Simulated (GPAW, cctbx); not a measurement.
# TlBi2: deformation density and structure factors from DFT

Question: by how much does bonding change the X-ray structure factors of TlBi2, how firmly does DFT give the change, and what does a routine refinement make of it?

**Measured cell.** a = 5.68 Å, c = 3.37 Å, by powder XRD, Rietveld refinement (“Superconductivity in TlBi$_2$ with a large Kadowaki-Woods ratio”, 2022, arxiv:2204.04863).

The structure was built from the AlB2 structure type, with a starting volume within about 10 % of a database entry's, and then relaxed; it need not be the stable form. All numbers below are calculated, apart from the measured values cited.

### 1. Find the equilibrium geometry

The density hangs on the geometry, so cell and atoms are relaxed first, with the symmetry held. The cutoff is set higher than for the density because stress converges slowly with plane waves.

Settings: GPAW 26.7.0, PBE, 570 eV, 5×5×4 k-points (along the axes of the calculation cell), Fermi–Dirac width 0.1 eV, BFGS to 0.03 eV/Å.

```text
cell
1.0
     4.565473634    0.000000000    0.000000000
    -2.282736817    3.953816147    0.000000000
     0.000000000    0.000000000    5.141805839
Tl Bi
1 2
Direct
0.000000000 0.000000000 0.000000000
0.333333333 0.666666667 0.500000000
0.666666667 0.333333333 0.500000000
```

```console
$ OMP_NUM_THREADS=1 mpirun -n 4 gpaw python run.py > gpaw.log
```

```text
BFGS:    0       -8.775599        6.563985
BFGS:    1       -9.837405        4.783749
BFGS:    2      -10.906836        2.429481
BFGS:    3      -11.356150        0.639361
...
BFGS:   13      -11.863316        0.562955
BFGS:   14      -11.902613        0.097377
BFGS:   15      -11.903522        0.019119
cell  5.6434 5.6434 3.5579  90.00 90.00 120.00
volume 98.131 A^3, largest force 0.000 eV/A, largest stress 0.09 GPa
```

The cell moved far, while the k-mesh and basis were chosen for the start, so the final shape may be somewhat biased.

After 15 steps the volume has changed by +5.7 % and the energy by -3.128 eV; the largest stress left is 0.09 GPa. It took 6.4 min on 4 cores of Intel(R) Xeon(R) Processor @ 2.50GHz (Skylake/Cascade Lake) (shared host), peak memory 1.1 GiB.

Relaxed structure: P6/mmm (no. 191), a = 5.6434 Å, b = 5.6434 Å, c = 3.5579 Å, α = 90.00°, β = 90.00°, γ = 120.00°.

| atom | mult. | x | y | z |
| --- | --- | --- | --- | --- |
| Bi1 | 2 | 1/3 | 2/3 | 1/2 |
| Tl1 | 1 | 0 | 0 | 0 |

The relaxed a is -0.6 % from the measured value and c +5.6 %; the calculation has no thermal expansion or zero-point motion.

### 2. Density and charge transfer

X-rays see the whole electron density, so the PAW density is rebuilt with its core regions. Subtracting spherical free atoms from the same code cancels the cores and leaves the deformation density Δρ, the part due to bonding.

Settings: PBE, 450 eV, 7×5×5 k-points (along the axes of the calculation cell), Fermi–Dirac width 0.1 eV; primitive cell of 3 atoms.

```console
$ OMP_NUM_THREADS=1 mpirun -n 4 gpaw python run.py > gpaw.log
```

```text
|iter:   1|       0s |  -11.822735 | -0.53 |       |
|iter:   2|       2s |  -11.824509 | -2.57 | -1.82 |
|iter:   3|       3s |  -11.814770c| -2.54 | -1.85 |
...
|iter:   8|      11s |  -11.818918c| -6.88 | -4.39c|
|iter:   9|      12s |  -11.818917c| -7.28 | -4.87c|
|iter:  10|      13s |  -11.818918c| -7.92c| -5.37c|
```

```text
grid (36, 56, 56)  electrons 247.000  moved by bonding 0.266 e
deformation density beyond 0.5 A of the nuclei: max 0.031, min -0.035 e/A^3
atom        x       y       z   Voronoi charge  moment
Bi1    0.5000  0.3333  0.6667     -0.012       0.00
Bi2    0.5000  0.6667  0.3333     -0.012       0.00
Tl3    0.0000  0.0000  0.0000      0.025       0.00
mean inner potential of superposed free atoms 19.198 V
total magnetic moment 0.000 muB
```

Deformation density in a plane through the shortest contact of the Bi atom at the origin, in 0.01 e/Å³ (clipped at ±99); x from -1.6 to 4.9 Å, y from 2.4 down to -2.4 Å:

```text
 -1  -2  -1   0   0   0   0   0   0   0   0   0   0  -1  -1  -1
  1   0   1   1   1   0   0   0   0   0   0   1   1   1   0   1
  0   2   3   2   1   0   0   0   0   0   0   1   2   3   2   0
  1   2   3   1  -1  -1   0   1   1   0  -1  -1   1   3   2   1
  1   1   0   1   1  -1  -1   1   1  -1  -1   1   0   0   1   1
  0  -1   1  -1   .   0   0   2   2  -1   0   .  -1   1  -1   0
  0  -1   1   .   .  -1   0   3   3   0  -1   .   .   1  -1   0
  0  -1   1  -1   .   0  -1   2   2   0   0   .  -1   1  -1   0
  1   1   0   0   1  -1  -1   1   1  -1  -1   1   1   0   1   1
  1   2   3   1  -1  -1   0   1   1   0  -1  -1   1   3   2   1
  0   2   3   2   1   0   0   0   0   0   0   1   2   3   2   0
  1   0   1   1   1   0   0   0   0   0   0   1   1   1   0   1
 -1  -1  -1   0   0   0   0   0   0   0   0   0   0  -1  -2  -1
```

Atoms in or within 0.15 Å of the plane: Bi (0.0, 0.0), Bi (3.3, 0.0) Å. Dots mark points within about 0.45 Å of a nucleus; large values next to them are atomic features.

Hardly any net charge crosses the Voronoi midplanes, which need not mean no transfer: free-atom tails already reach into the neighbours' cells. Along the shortest contact from the Bi atom at the map's origin, Bi–Bi at 3.26 Å, Δρ is +0.03 e/Å³ at the midpoint: little piles up between the atoms, as is usual in a metallic crystal, which this run finds. Point values carry grid noise of about 0.01 e/Å³. The run needed 10 iterations, 27 s.

### 3. Structure factors

The Fourier components of Δρ, added to those of the free atoms, give the static X-ray structure factors; the Mott–Bethe relation turns them into the Fourier components V of the potential that fast electrons feel.

```text
static structure factors of the conventional cell: F in electrons, V (Mott-Bethe) in volts
   h  k  l      d  |F| table  |F| free   |F| DFT   change   |V| free  |V| DFT  change %
   1  0  0  4.8873     1.654     1.639     1.661    0.022     0.402    0.378     -6.1
   0  0  1  3.5579    76.638    76.572    76.595    0.023     4.983    4.970     -0.3
   1  0  1  2.8764   143.343   143.286   143.220   -0.066     8.005    8.030      0.3
   1  1  0  2.8217   214.876   214.786   214.689   -0.097    11.980   12.016      0.3
   2  0  0  2.4437     1.371     1.373     1.308   -0.065     0.175    0.193     10.3
   1  1  1  2.2108    69.466    69.455    69.392   -0.063     3.549    3.563      0.4
   2  0  1  2.0143   131.291   131.242   131.173   -0.068     6.208    6.221      0.2
   2  1  0  1.8472     1.422     1.446     1.483    0.037     0.088    0.082     -6.7
   0  0  2  1.7789   190.046   189.994   190.105    0.112     8.426    8.410     -0.2
   1  0  2  1.6717     1.454     1.480     1.510    0.030     0.068    0.064     -5.8
   2  1  1  1.6394   122.653   122.611   122.644    0.033     5.196    5.192     -0.1
   3  0  0  1.6291   184.286   184.236   184.296    0.060     7.780    7.773     -0.1
   1  1  2  1.5048   178.831   178.778   178.822    0.044     7.216    7.211     -0.1
   3  0  1  1.4812    61.217    61.232    61.235    0.003     2.436    2.435     -0.0
```

The largest X-ray change is +0.11 e on 002, 0.1 % of |F|. For electrons V goes as (Z − F)/g², so a change of F counts against Z − F, which is small at low angle and wherever the atoms' terms cancel: |V| of 200 moves by +10.3 % (0.17 to 0.19 V) against -4.7 % in |F|. The last three rows still change by up to 0.06 e; the table stops while the angles are still low. The tabulated Hartree–Fock atoms differ from the free DFT atoms by up to 0.09 e, so the choice of reference atom matters too.

### 4. Which functional?

The same geometry is run with other functionals, to see whether the bonding signal is larger than the spread between approximations. Free atoms are LDA for LDA and PBE otherwise; meta-GGAs and hybrids keep PBE cores. Any other changed setting is in the row's label.

| run | ΔF 002 (e) | ΔF 110 (e) | ΔF 201 (e) | q(Bi) (e) | moved (e) | time |
| --- | --- | --- | --- | --- | --- | --- |
| PBE | +0.112 | -0.097 | -0.068 | -0.012 | 0.266 | 27 s |
| LDA | +0.099 | -0.099 | -0.074 | -0.010 | 0.263 | 26 s |
| RPBE | +0.124 | -0.088 | -0.059 | -0.016 | 0.279 | 26 s |
| r2SCAN | +0.119 | -0.057 | -0.068 | -0.031 | 0.268 | 65 s |
| PBE 300 eV | +0.094 | -0.107 | -0.078 | -0.012 | 0.280 | 19 s |
| PBE 650 eV | +0.112 | -0.096 | -0.068 | -0.012 | 0.276 | 42 s |
| PBE 3×2×2 | +0.084 | -0.049 | -0.054 | -0.022 | 0.264 | 19 s |
| PBE 150 eV (unsound) | -0.052 | -0.167 | -0.192 | -0.019 | 0.494 | 12 s |

At the base's settings ΔF(002) spans +0.099 to +0.124 e, a spread of 22 % of the PBE value; over the three listed reflections the spread is at most 43 %, so the sign holds and the size hangs on the functional. The run marked unsound (cutoff far too low) misses ΔF(002) by 0.164 e. Times are from shared hosts.

### 5. Refining ordinary atoms against data with bonding

Routine crystallography fits spherical atoms. To see the bias, intensities are simulated from tabulated atoms plus the DFT change ΔF, so that bonding alone can misfit (3278 reflections of the full sphere, merged to the counts below, to 0.5 Å, 1 % proportional noise plus counting noise, assumed isotropic U as listed, Δρ smeared by the mean U) and refined with cctbx over different ranges.

| range | data | R1 | GooF | U Bi1 (true 0.0031) | U Tl1 (true 0.0031) | largest shift (Å) | Δρ max, min (e/Å³) |
| --- | --- | --- | --- | --- | --- | --- | --- |
| all data | 201 | 0.0024 | 0.92 | 0.0031 | 0.0031 | 0.0000 | 0.30, -0.41 |
| low resolution, d > 0.84 | 53 | 0.0019 | 0.81 | 0.0031 | 0.0031 | 0.0000 | 0.12, -0.15 |
| high order, d < 0.75 | 132 | 0.0028 | 0.99 | 0.0031 | 0.0031 | 0.0000 | 0.34, -0.41 |
| occupancies free, d > 0.7 | 82 | 0.0020 | 0.82 | 0.0031 | 0.0032 | 0.0000 | 0.17, -0.19 |

With all data GooF is 0.92, so at this noise the bonding hardly shows; the top residual peak, near noise level, lies 0.68 Å from Tl and 2.88 Å from Tl. No U is off by more than 3 s.u. at low resolution. Symmetry fixes every coordinate, so the shifts are zero by construction. With Bi1 held at 1 and the scale free, the other occupancies refine to Tl1 1.001(0.001), within three s.u. of full.

### 6. Answer

Bonding moves 0.27 e in the primitive cell of TlBi2 and changes the structure factors of the conventional cell in the table above by at most 0.11 e (002, 0.1 %), and among reflections above 2 % of the strongest by up to 0.1 % (111). The shortest bond, Bi–Bi, has Δρ = +0.03 e/Å³ at its midpoint, with no localised bond charge. At the base's settings ΔF(002) spans +0.099 to +0.124 e, a spread of 22 % of the PBE value; over the three listed reflections the spread is at most 43 %, so the sign holds and the size hangs on the functional. With all data GooF is 0.92, so at this noise the bonding hardly shows. Limits: static density, frozen cores, no spin–orbit coupling.

[Outputs are excerpts: Python notices, other lines and further rows are left out; steps that failed or that the build refused (PBEsol, TPSS) are not shown.]

[Logs are printed without paths, hosts, clocks, repeated set-up lines and the standing remarks that a program may print on its own settings, such as how far it seeks lower states.]
